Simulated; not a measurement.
# MgPd (Pm-3m): vibrational entropy S against temperature, fitted and tested on a withheld row

System: MgPd (Pm-3m), 1 Mg and 1 Pd in the cell. Cell as run: a = 3.142, b = 3.142, c = 3.142 Å, angles 90.0, 90.0, 90.0°, 2 atoms. From the study “MgPd (Pm-3m): phonons and vibrational spectra”.

Method: DFT PBEsol, scalar-relativistic, plane waves, PAW; PAW set soft_1. Settings shared by all rows: cutoff 420 eV, 16×16×16 k-mesh, 4×4×4 q-mesh, Methfessel-Paxton occupations, smearing width 0.2 eV, PAW set soft 1. The program's warnings: eigensolver not converged. A phonon run warned that its eigensolver left some bands unconverged in a pass. These are harmonic frequencies at zero temperature: anharmonic shifts, linewidths and thermal expansion are left out.

Harmonic thermodynamic functions per atom, from the density of states. Interpolated from a 4×4×4 q mesh.

Results; the value marked ? is withheld:

```tsv
temperature (K)	vibrational entropy S (J/mol-atom/K)
0	0.00
50	3.30
100	10.68
200	23.31
300	32.33
400	39.09
500	44.47
600	48.91
700	?
800	55.98
900	58.89
1000	61.49
```

Q: What vibrational entropy S should the row at temperature = 700 K hold? Fit a suitable law to the other rows.

**Law.** At high temperature the harmonic entropy is S = 3R [ln(T/θ₀) + 1] + b/T², with kθ₀ the geometric mean of ħω, so S − 3R ln T is a straight line in 1/T² (3R = 24.943 J/(mol K), T in K). Only rows from 300 K up are used. In symbols, S − 3R ln T = c0 + c1 (10⁴/T²), with vibrational entropy S in J/mol-atom/K.

**Fit.** Least squares on 7 rows: the means are 0.0399084 for 10⁴/T² and -110.55 for S − 3R ln T; the sums about the means are Sxx = 0.00797109 and Sxy = 0.0682506. So c1 = Sxy/Sxx = 8.5623 and c0 = -110.55 − c1 × 0.0399084 = -110.892.

```tsv
temperature (K)	10⁴/T²	S − 3R ln T	computed	fit	computed − fit
300	0.11111	-109.9417	32.33	32.331	-0.001
400	0.0625	-110.3575	39.09	39.091	-0.001
500	0.04	-110.5435	44.47	44.464	0.006
600	0.027778	-110.6512	48.91	48.907	0.003
800	0.015625	-110.7569	55.98	55.979	0.001
900	0.012346	-110.7849	58.89	58.889	0.001
1000	0.01	-110.8129	61.49	61.497	-0.007
```

The intercept is 3R (1 − ln θ₀), so θ₀ = exp(1 − c0/3R) = 232 K, or 161 cm⁻¹.

**Prediction.** At temperature = 700 K, 10⁴/T² = 0.020408, the fit gives S − 3R ln T = -110.7173, so the law predicts 52.689 J/mol-atom/K. The computed value is 52.69 J/mol-atom/K, within one unit of its last digit of the prediction. The row lies between fitted rows, so this is an interpolation.

Cost of the run (DFPT phonons, PBEsol, MgPd, 2 atoms, k-mesh 16×16×16, cutoff 420 eV, q-mesh 4×4×4): 9.1 min of wall time on 4 threads of Arm Neoverse V1, shared host.

[Logs are printed without paths, hosts, clocks, repeated set-up lines and the standing remarks that a program may print on its own settings, such as how far it seeks lower states.]

[Hosts, paths, dates, database ids (printed as entryN), source tags and the programs' standing remarks are cut or masked in the printed files.]
